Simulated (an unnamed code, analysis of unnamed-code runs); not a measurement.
# Calculated records

**Core levels around Si_i in SiO2 (P3_221)**

The cell holds 73 atoms: 25 Si and 48 O. Its edges and angles: a = 10.042 Å, b = 10.042 Å, c = 11.019 Å, α = 90.0°, β = 90.0°, γ = 120.0°. It derives from SiO2 (space group P3_221). Nearest the centre at fractional (1.000, 0.174, 0.417): Si73 at 1.80 Å, O53 at 2.10 Å, O4 at 2.16 Å, O45 at 2.49 Å, O15 at 2.52 Å, O5 at 2.75 Å, Si39 at 2.78 Å, O43 at 2.79 Å. The cell carries charge +3.

* method: plane-wave PAW DFT, PBE; single point of a charged defect supercell with a full core hole on one atom; PAW set soft_1 (and 1 further level or step)
* program: the unnamed code and analysis of the unnamed code runs 0.2.0
* settings of one run: cutoff 420 eV, 1×1×1 k-mesh, smearing width 0.01 eV, host energy dense -591.363 eV/atom, host miss at planned k 0.000590814 eV/atom, planned k 1x1x1 Gamma-centred, hole atom 38, distance 2.78 Å, PAW set soft 1, cell from the host's, relaxed in a run of its own
* cost: 7 runs, 1.8 min in all on 4 threads of Arm Neoverse V1, shared host (the runs of this entry)
* notes: The cell carries charge +3 in a uniform background. One k-point samples the zone, so gaps and level spacings can miss the band edges. Keep in mind: sampling at the zone centre alone can move energies of charged and open-shell states by tenths of an eV or more in cells of this size; PBE makes the gap too small and tends to spread out bound carriers.
* shift of Si 2p on Si73, 1.8 Å from the centre: +0.79 eV
* shift of Si 2p on Si39, 2.8 Å from the centre: +0.56 eV
* shift of O 1s on O45, 2.5 Å from the centre: +0.34 eV
* shift of O 1s on O5, 2.8 Å from the centre: +0.19 eV

The largest shift is +0.79 eV, on Si73: a higher binding energy, as for an atom that has lost valence charge or screens less. Total-energy differences hold the final-state screening. The far atom is only some ångströms off, so it stands for the bulk roughly; holes see their images.

[Hosts, paths, dates, database ids (printed as entryN), source tags and the programs' standing remarks are cut or masked in the printed files.]
